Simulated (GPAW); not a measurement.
# AgB2: convergence and level of theory in optics

How far do the settings move the optical read-outs of AgB2?

Method: DFT, PBE, plane-wave PAW (GPAW data sets), scalar-relativistic, RPA, optical limit, in GPAW 26.7.0.

**1. The structure**

It takes space group P6/mmm (No. 191, hexagonal). Conventional cell: a = 3.000 Å, b = 3.000 Å, c = 3.240 Å, α = 90.00°, β = 90.00°, γ = 120.00°. Ag has 12 B at 2.37 Å nearest. Nearest to B lie 3 B at 1.73 Å and 6 Ag at 2.37 Å. Farther neighbours are not listed.

Structure file:

```
Ag B
1.0
     3.00000    0.00000    0.00000
    -1.50000    2.59808    0.00000
     0.00000    0.00000    3.24000
Ag B
1 2
Direct
  0.00000 0.00000 0.00000
  0.66667 0.33333 0.50000
  0.33333 0.66667 0.50000
```

**2. Ground state**

The self-consistent density comes first; it also tells whether there is a gap, which decides the occupations and the need for a Drude term.

This step: DFT, PBE, plane-wave PAW (GPAW data sets), scalar-relativistic, ground state (GPAW 26.7.0).

Contents of gs.py:

```python
from ase import Atoms
from ase.dft.bandgap import bandgap
from gpaw import GPAW, PW, FermiDirac

atoms = Atoms(['Ag', 'B', 'B'],
              cell=[[3.000000000027, 0.000000000000, 0.000000000000],
                    [-1.500000000014, 2.598076211377, 0.000000000000],
                    [0.000000000000, 0.000000000000, 3.240000000000]],
              scaled_positions=[[0.000000000000, 0.000000000000, 0.000000000000],
                                [0.666666666667, 0.333333333333, 0.500000000000],
                                [0.333333333333, 0.666666666667, 0.500000000000]],
              pbc=[True, True, True])
atoms.calc = GPAW(mode=PW(500), xc='PBE', kpts={'size': (9, 9, 7), 'gamma': True},
                  occupations=FermiDirac(0.05), maxiter=150, txt='gs.txt')
print('energy (eV)', atoms.get_potential_energy())
print('Fermi level (eV)', atoms.calc.get_fermi_level())
print('valence electrons', atoms.calc.get_number_of_electrons())
print('gap (eV)', bandgap(atoms.calc, output=None)[0])
print('direct gap (eV)', bandgap(atoms.calc, direct=True, output=None)[0])
atoms.calc.write('gs.gpw')
```

Started as:

```
OMP_NUM_THREADS=1 python gs.py
```

Numbers of over 12 decimals in the logs are rounded to 6 here.

What it wrote:

```text
__  _  _
 | _ |_)|_||  |
 |__||  | ||/\| - 26.7.0

Versions:
  Python: 3.12.14
  ASE:    3.29.0
  Numpy:  2.5.5
  Scipy:  1.18.1
  Libxc:  7.0.0

Input parameters:
  mode=PW(ecut=500.0),
  kpts=MonkhorstPack(size=(9, 9, 7), gamma=True),
  maxiter=150,
  occupations=Occupations(name='fermi-dirac', width=0.05, fixmagmom=False),
  xc=XC(name='PBE')

Diagonalizing LCAO Hamiltonian
Converting LCAO to pw mode

         B  B

[...]
|          0 |       -44.570 |     2.000 |
|        ... |               |           |
|          2 |       -44.502 |     2.000 |
|          3 |        -2.385 |     2.000 |
[...]
|         16 |        21.903 |     0.000 |
|         17 |        28.795 |     0.000 |

No gap
No difference between direct/indirect transitions

--- standard output ---
energy (eV) -13.341546
Fermi level (eV) 12.053099
valence electrons 23.0
gap (eV) 0.0
direct gap (eV) 0.0
[key lines of the parts left out:]
Converged in 9 steps
Free energy:     -13.347011
dipole moment: (-4.694628, -8.131335, -10.140397)  # |e|*Ang
```

Elapsed: 11 s, on 1 thread of Arm Neoverse V1, shared host; peak memory 0.14 GiB.

This step gave:

```
energy       : -13.34 eV
Fermi energy : 12.05 eV
electrons    : 23
```

There are states at the Fermi level within the smearing, so the occupations stay smeared and the carriers get a Drude term.

**3. Bands for the response**

The response needs many more empty bands than the density does.

This step: DFT, PBE, plane-wave PAW (GPAW data sets), scalar-relativistic, bands at fixed density (GPAW 26.7.0).

Contents of nscf.py:

```python
from ase.dft.bandgap import bandgap
from gpaw import GPAW, FermiDirac

calc = GPAW('gs.gpw').fixed_density(kpts={'size': (18, 18, 18), 'gamma': True}, nbands=33, convergence={'bands': 27},
                                    occupations=FermiDirac(0.05), txt='nscf.txt')
print('gap (eV)', bandgap(calc, output=None)[0])
print('direct gap (eV)', bandgap(calc, direct=True, output=None)[0])
print('top band over the Fermi level (eV)', min(calc.get_eigenvalues(kpt=k)[26] for k in range(len(calc.get_ibz_k_points()))) - calc.get_fermi_level())
calc.write('full.gpw', mode='all')
```

Started as:

```
OMP_NUM_THREADS=1 python nscf.py
```

What it wrote:

```text
Diagonalizing LCAO Hamiltonian
Converting LCAO to pw mode
convergence criteria:
- Maximum integral of absolute [eigenst]ate change: 4e-08 eV^2 / valence electron
maximum number of iterations: 150

SCF iterations
|iter     |      energy | eigst |  dens |
|iter:   1||             | +2.58 |       |
|iter:   2||             | +0.73 |       |
|iter:   3||             | -1.05 |       |
|iter:   4||             | -2.64 |       |
|iter:   5||             | -4.21 |       |
|iter:   6||             | -5.79 |       |
|iter:   7||             | -7.14 |       |
|iter:   8||             | -7.81c|       |
SCF steps: 8
  __  _  _
 | _ |_)|_||  |
 |__||  | ||/\| - 26.7.0

Versions:
  Python: 3.12.14
  ASE:    3.29.0
  Numpy:  2.5.5
  Scipy:  1.18.1
  Libxc:  7.0.0

Input parameters:
  mode=PW(ecut=500.0),
  convergence={'bands': 27},
  gpts=array([16, 16, 18]),
  kpts=MonkhorstPack(size=(18, 18, 18), gamma=True),
  maxiter=150,
  nbands=33,
  occupations=Occupations(name='fermi-dirac', width=0.05, fixmagmom=False),
  parallel={},
  xc=XC(name='PBE')

--- standard output ---
gap (eV) 0.0
direct gap (eV) 0.0
top band over the Fermi level (eV) 28.419812
```

Run time: 1.8 min. Hardware: 1 thread; peak memory 0.33 GiB.

**4. Dielectric function, RPA**

Transitions between filled and empty bands, summed over the zone, give the optical response, so mesh, band count and broadening shape it.

The induced potential is part of this response.

This step: DFT, PBE, plane-wave PAW (GPAW data sets), scalar-relativistic, RPA, optical limit (GPAW 26.7.0).

Contents of df.py:

```python
from gpaw.response.df import DielectricFunction

df = DielectricFunction('full.gpw', frequencies={'type': 'nonlinear', 'domega0': 0.03, 'omega2': 8},
                        ecut=50,
                        eta=0.2,
                        nbands=27,
                        rate=0.03,
                        txt='df.txt')
for direction in ['x', 'z']:
    df.get_dielectric_function(xc='RPA', direction=direction, filename=f'df_{direction}.csv')
```

Started as:

```
OMP_NUM_THREADS=1 python df.py
```

What it wrote:

```text
Using integrator: PointIntegrator
NonLinearFrequencyDescriptor(from 0.000 to 91.912 eV, 533 points)
Nonperiodic BCs:  [False False False]
Using integrator: PointIntegrator
NonLinearFrequencyDescriptor(from 0.000 to 91.912 eV, 533 points)
Nonperiodic BCs:  [False False False]
Using integrator: PointIntegrator

Calculating chi0 body with:
    Ground state adapter containing:
    Number of spins: 1
    Number of kpoints: 5832
    Number of irreducible kpoints: 370
    Number of completely occupied states: 10
    Number of partially occupied states: 13

[...]
Integral kind: spectral function wings

Calculating drude chi0 with:
    Number of frequency points:533
    Plasma frequency decay rate: 0.03 eV

    Ground state adapter containing:
    Number of spins: 1
    Number of kpoints: 5832
    Number of irreducible kpoints: 370
    Number of completely occupied states: 10
    Number of partially occupied states: 13

Symmetries of q_c:
    Direct symmetries (Uq -> q): 24
    Indirect symmetries (TUq -> q): 0
In total 24 allowed symmetries.

370 groups of equivalent kpoints. 93.655693% reduction.

Integral kind: intraband
Plasma frequency:
[[ 7.68+0.j  0.  +0.j  0.  +0.j]
 [ 0.  +0.j  7.68+0.j  0.  +0.j]
 [ 0.  +0.j  0.  +0.j 10.24-0.j]]
```

Wall time 25 s (1 thread); peak memory 0.25 GiB.

Sum at mesh points, not converged in k. Table of Im ε by photon energy; read off at these points:

| photon energy (eV) | E ∥ x | E ∥ z |
| --- | --- | --- |
| 0.50 | 34.2 | 50.3 |
| 1.00 | 9.54 | 6.73 |
| 1.38 | 11.6 | 3.49 |
| 1.50 | 10.7 | 3.45 |
| 2.00 | 6.22 | 4.51 |
| 2.50 | 3.35 | 4.28 |
| 3.00 | 2.49 | 4.90 |
| 3.50 | 2.71 | 4.87 |
| 4.00 | 2.72 | 4.40 |
| 4.50 | 2.58 | 3.79 |
| 5.00 | 3.05 | 4.12 |
| 5.50 | 3.68 | 5.39 |
| 6.00 | 5.28 | 6.00 |
| 6.50 | 7.34 | 6.90 |
| 7.00 | 9.77 | 7.24 |
| 7.21 | 10.4 | 8.08 |
| 7.50 | 10.1 | 7.06 |
| 8.00 | 9.00 | 7.09 |
| 8.50 | 8.08 | 6.09 |
| 9.00 | 6.72 | 5.69 |
| 9.50 | 6.25 | 4.26 |
| 10.00 | 5.67 | 4.24 |
| 10.50 | 5.12 | 3.80 |
| 11.00 | 4.64 | 3.44 |
| 11.50 | 4.06 | 3.13 |
| 12.00 | 3.82 | 3.37 |
| 12.50 | 3.61 | 3.21 |
| 13.00 | 4.16 | 2.87 |
| 13.50 | 3.50 | 3.27 |
| 14.00 | 2.90 | 2.59 |
| 14.50 | 2.40 | 2.20 |
| 15.00 | 1.92 | 2.04 |
| 15.50 | 1.81 | 1.98 |
| 16.00 | 1.69 | 1.84 |
| 16.50 | 1.62 | 1.57 |
| 17.00 | 1.44 | 1.30 |
| 17.50 | 1.22 | 1.07 |
| 18.00 | 1.11 | 0.919 |
| 18.50 | 0.941 | 0.783 |
| 19.00 | 0.837 | 0.765 |
| 19.50 | 0.800 | 0.821 |
| 20.00 | 0.679 | 0.817 |
| 20.50 | 0.553 | 0.684 |
| 21.00 | 0.505 | 0.624 |
| 21.50 | 0.515 | 0.654 |
| 22.00 | 0.496 | 0.648 |
| 22.50 | 0.460 | 0.651 |
| 23.00 | 0.425 | 0.644 |
| 23.50 | 0.402 | 0.599 |
| 24.00 | 0.393 | 0.543 |
| 24.50 | 0.388 | 0.638 |

The most distinct maxima of the Im ε (E ∥ x) lie at 1.38 and 7.21 eV, the highest at 1.38 eV. 

**5. Carrier damping, 0.4 eV**

The Drude term's damping is changed.

Edit df.py of step 4 so:

```diff
@@ -6,5 +6,5 @@
                         nbands=27,
-                        rate=0.03,
+                        rate=0.4,
                         txt='df.txt')
-for direction in ['x', 'z']:
+for direction in ['x']:
     df.get_dielectric_function(xc='RPA', direction=direction, filename=f'df_{direction}.csv')
```

Started as:

```
OMP_NUM_THREADS=1 python df.py
```

What it wrote:

```text
Using integrator: PointIntegrator
NonLinearFrequencyDescriptor(from 0.000 to 91.912 eV, 533 points)
Nonperiodic BCs:  [False False False]
Using integrator: PointIntegrator
NonLinearFrequencyDescriptor(from 0.000 to 91.912 eV, 533 points)
Nonperiodic BCs:  [False False False]
Using integrator: PointIntegrator

Calculating chi0 body with:
    Ground state adapter containing:
    Number of spins: 1
    Number of kpoints: 5832
    Number of irreducible kpoints: 370
    Number of completely occupied states: 10
    Number of partially occupied states: 13

[...]
Integral kind: spectral function wings

Calculating drude chi0 with:
    Number of frequency points:533
    Plasma frequency decay rate: 0.4 eV

    Ground state adapter containing:
    Number of spins: 1
    Number of kpoints: 5832
    Number of irreducible kpoints: 370
    Number of completely occupied states: 10
    Number of partially occupied states: 13

Symmetries of q_c:
    Direct symmetries (Uq -> q): 24
    Indirect symmetries (TUq -> q): 0
In total 24 allowed symmetries.

370 groups of equivalent kpoints. 93.655693% reduction.

Integral kind: intraband
Plasma frequency:
[[ 7.68+0.j  0.  +0.j  0.  +0.j]
 [ 0.  +0.j  7.68+0.j  0.  +0.j]
 [ 0.  +0.j  0.  +0.j 10.24-0.j]]
```

Elapsed: 25 s, on 1 thread; peak memory 0.25 GiB.

The runs together. The Im ε by photon energy; read off at these points:

```csv
photon energy (eV),base run,"carrier damping, 0.4 eV"
1.0,9.54,-
1.4,11.5,25.0
2.0,6.22,11.2
3.0,2.49,4.04
4.0,2.72,3.39
5.0,3.05,3.39
6.0,5.28,5.48
7.0,9.77,9.90
7.2,10.4,10.5
8.0,9.00,9.08
9.0,6.72,6.78
10.0,5.67,5.71
11.0,4.64,4.67
12.0,3.82,3.84
13.0,4.16,4.18
14.0,2.90,2.92
15.0,1.92,1.93
16.0,1.69,1.70
17.0,1.44,1.45
18.0,1.11,1.12
19.0,0.837,0.843
20.0,0.679,0.684
21.0,0.505,0.509
22.0,0.496,0.500
23.0,0.425,0.429
24.0,0.393,0.396
```

The most distinct maxima of the Im ε (base run) lie at 1.38 and 7.21 eV, the highest at 1.38 eV. 

**6. ALDA kernel**

ALDA on top of RPA lets exchange and correlation respond too.

This step: DFT, PBE, plane-wave PAW (GPAW data sets), scalar-relativistic, linear-response TDDFT with the ALDA kernel, optical limit (GPAW 26.7.0).

Contents of df.py:

```python
from gpaw.response.df import DielectricFunction

df = DielectricFunction('full.gpw', frequencies={'type': 'nonlinear', 'domega0': 0.03, 'omega2': 8},
                        ecut=50,
                        eta=0.2,
                        nbands=27,
                        rate=0.03,
                        txt='df.txt')
for direction in ['x']:
    df.get_dielectric_function(xc='ALDA', direction=direction, filename=f'df_{direction}.csv')
```

Started as:

```
OMP_NUM_THREADS=1 python df.py
```

What it wrote:

```text
Using integrator: PointIntegrator
NonLinearFrequencyDescriptor(from 0.000 to 91.912 eV, 533 points)
Nonperiodic BCs:  [False False False]
Using integrator: PointIntegrator
NonLinearFrequencyDescriptor(from 0.000 to 91.912 eV, 533 points)
Nonperiodic BCs:  [False False False]
Using integrator: PointIntegrator

Calculating chi0 body with:
    Ground state adapter containing:
    Number of spins: 1
    Number of kpoints: 5832
    Number of irreducible kpoints: 370
    Number of completely occupied states: 10
    Number of partially occupied states: 13

[...]
Integral kind: spectral function wings

Calculating drude chi0 with:
    Number of frequency points:533
    Plasma frequency decay rate: 0.03 eV

    Ground state adapter containing:
    Number of spins: 1
    Number of kpoints: 5832
    Number of irreducible kpoints: 370
    Number of completely occupied states: 10
    Number of partially occupied states: 13

Symmetries of q_c:
    Direct symmetries (Uq -> q): 24
    Indirect symmetries (TUq -> q): 0
In total 24 allowed symmetries.

370 groups of equivalent kpoints. 93.655693% reduction.

Integral kind: intraband
Plasma frequency:
[[ 7.68+0.j  0.  +0.j  0.  +0.j]
 [ 0.  +0.j  7.68+0.j  0.  +0.j]
 [ 0.  +0.j  0.  +0.j 10.24-0.j]]
```

Wall time 27 s (1 thread); peak memory 0.39 GiB.

The Im ε has structure finer than the step of the table below, so its rows give means over 1 eV, whole bins alone (the curve runs from 0.305 to 25.0 eV). Peaks (eV: height): base run 1.4: 11.6, 7.2: 10.4; ALDA kernel 1.4: 11.6, 7.2: 10.5.

The runs together. The Im ε by photon energy; means over each step:

```csv
photon energy (eV),base run,ALDA kernel
1,13.2,13.3
2,6.41,6.41
3,2.65,2.65
4,2.70,2.70
5,3.00,3.00
6,5.36,5.37
7,9.39,9.45
8,9.03,9.07
9,6.90,6.90
10,5.69,5.68
11,4.61,4.61
12,3.79,3.80
13,3.91,3.91
14,2.92,2.91
15,1.98,1.98
16,1.71,1.70
17,1.44,1.44
18,1.09,1.09
19,0.847,0.845
20,0.676,0.677
21,0.519,0.523
22,0.493,0.497
23,0.426,0.428
24,0.397,0.401
```

**7. Tetrahedron sum**

Another way to do the sum over the zone.

This step: DFT, PBE, plane-wave PAW (GPAW data sets), scalar-relativistic, RPA, optical limit (GPAW 26.7.0).

Edit df.py of step 6 so:

```diff
@@ -6,2 +6,3 @@
                         nbands=27,
+                        integrationmode='tetrahedron integration',
                         rate=0.03,
@@ -9,2 +10,2 @@
 for direction in ['x']:
-    df.get_dielectric_function(xc='ALDA', direction=direction, filename=f'df_{direction}.csv')
+    df.get_dielectric_function(xc='RPA', direction=direction, filename=f'df_{direction}.csv')
```

Started as:

```
OMP_NUM_THREADS=1 python df.py
```

What it wrote:

```text
Using integrator: TetrahedronIntegrator
NonLinearFrequencyDescriptor(from 0.000 to 91.912 eV, 533 points)
Nonperiodic BCs:  [False False False]
Using integrator: TetrahedronIntegrator
NonLinearFrequencyDescriptor(from 0.000 to 91.912 eV, 533 points)
Nonperiodic BCs:  [False False False]
Using integrator: TetrahedronIntegrator

Calculating chi0 body with:
    Ground state adapter containing:
    Number of spins: 1
    Number of kpoints: 5832
    Number of irreducible kpoints: 370
    Number of completely occupied states: 10
    Number of partially occupied states: 13

[...]
In total 24 allowed symmetries.

370 groups of equivalent kpoints. 93.655693% reduction.

Calculating drude chi0 with:
    Number of frequency points:533
    Plasma frequency decay rate: 0.03 eV

    Ground state adapter containing:
    Number of spins: 1
    Number of kpoints: 5832
    Number of irreducible kpoints: 370
    Number of completely occupied states: 10
    Number of partially occupied states: 13

Symmetries of q_c:
    Direct symmetries (Uq -> q): 24
    Indirect symmetries (TUq -> q): 0
In total 24 allowed symmetries.

370 groups of equivalent kpoints. 93.655693% reduction.

Plasma frequency:
[[7.25+0.j 0.  +0.j 0.  +0.j]
 [0.  +0.j 7.25+0.j 0.  +0.j]
 [0.  +0.j 0.  +0.j 8.55+0.j]]
```

The job ended after 30 s (1 thread; peak memory 0.26 GiB).

The tetrahedron sum gives smoother curves; where it departs from the point sum, at least one of the two isn't converged on this mesh.

[end of part 1 of 2]

[Machine, clock and banner lines and Python warnings are left out of the logs.]

[Logs are printed without paths, hosts, clocks, repeated set-up lines and the standing remarks that a program may print on its own settings, such as how far it seeks lower states.]

[Hosts, paths, dates, database ids (printed as entryN), source tags and the programs' standing remarks are cut or masked in the printed files.]
